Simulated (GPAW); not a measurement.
Planning a run of GPAW 26.7.0 on TiNCl (Pmmn). The input:

```python
import json
import numpy as np
from gpaw.mpi import world
from gpaw.response.g0w0 import G0W0

gw = G0W0('full.gpw',
    filename='gw',
    kpts=[0, 1],
    bands=(22, 26),
    ecut=80,
    nbands=162,
    integrate_gamma='reciprocal',
    ppa=True)
gw.calculate()
res = {mode: {k: v for k, v in r.items() if k != 'sigma_eskwn'}
       for mode, r in gw.all_results.items()}

if world.rank == 0:
    with open('result.json', 'w') as f:
        json.dump(res, f, default=lambda x: x.tolist())
```

```sh
mpirun -n 8 gpaw python run.py
```

The stored states that it reads are on a 4×4×2 mesh. Symmetry: Pmmn, No. 59, orthorhombic system. Conventional cell: a = 3.258 Å, b = 3.937 Å, c = 7.803 Å, α = 90.00°, β = 90.00°, γ = 90.00°. Nearest to Ti lie 4 N at 2.01 Å and 2 Cl at 2.42 Å. N has 4 Ti at 2.01 Å nearest. Nearest to Cl lie 2 Ti at 2.42 Å. Farther neighbours and most contacts between anions are not listed.

Q: How long will it take on 8 MPI ranks of Arm Neoverse V1, shared host, and how much memory?

It took 86 s; on shared hardware allow 43 s to 2.9 min. Peak host memory was 3.2 GiB.

The screening grows as filled bands × empty bands × pairs of k points, times the square of the screening basis for the matrix.

[Paths, hosts, dates, memory and timing lines, banners, echoed tables and standing remarks are left out of the program output.]

[Logs are printed without paths, hosts, clocks, repeated set-up lines and the standing remarks that a program may print on its own settings, such as how far it seeks lower states.]

[Runs of the session that timed out or met a known fault of the program may be left out.]

[Hosts, paths, dates, database ids (printed as entryN), source tags and the programs' standing remarks are cut or masked in the printed files.]
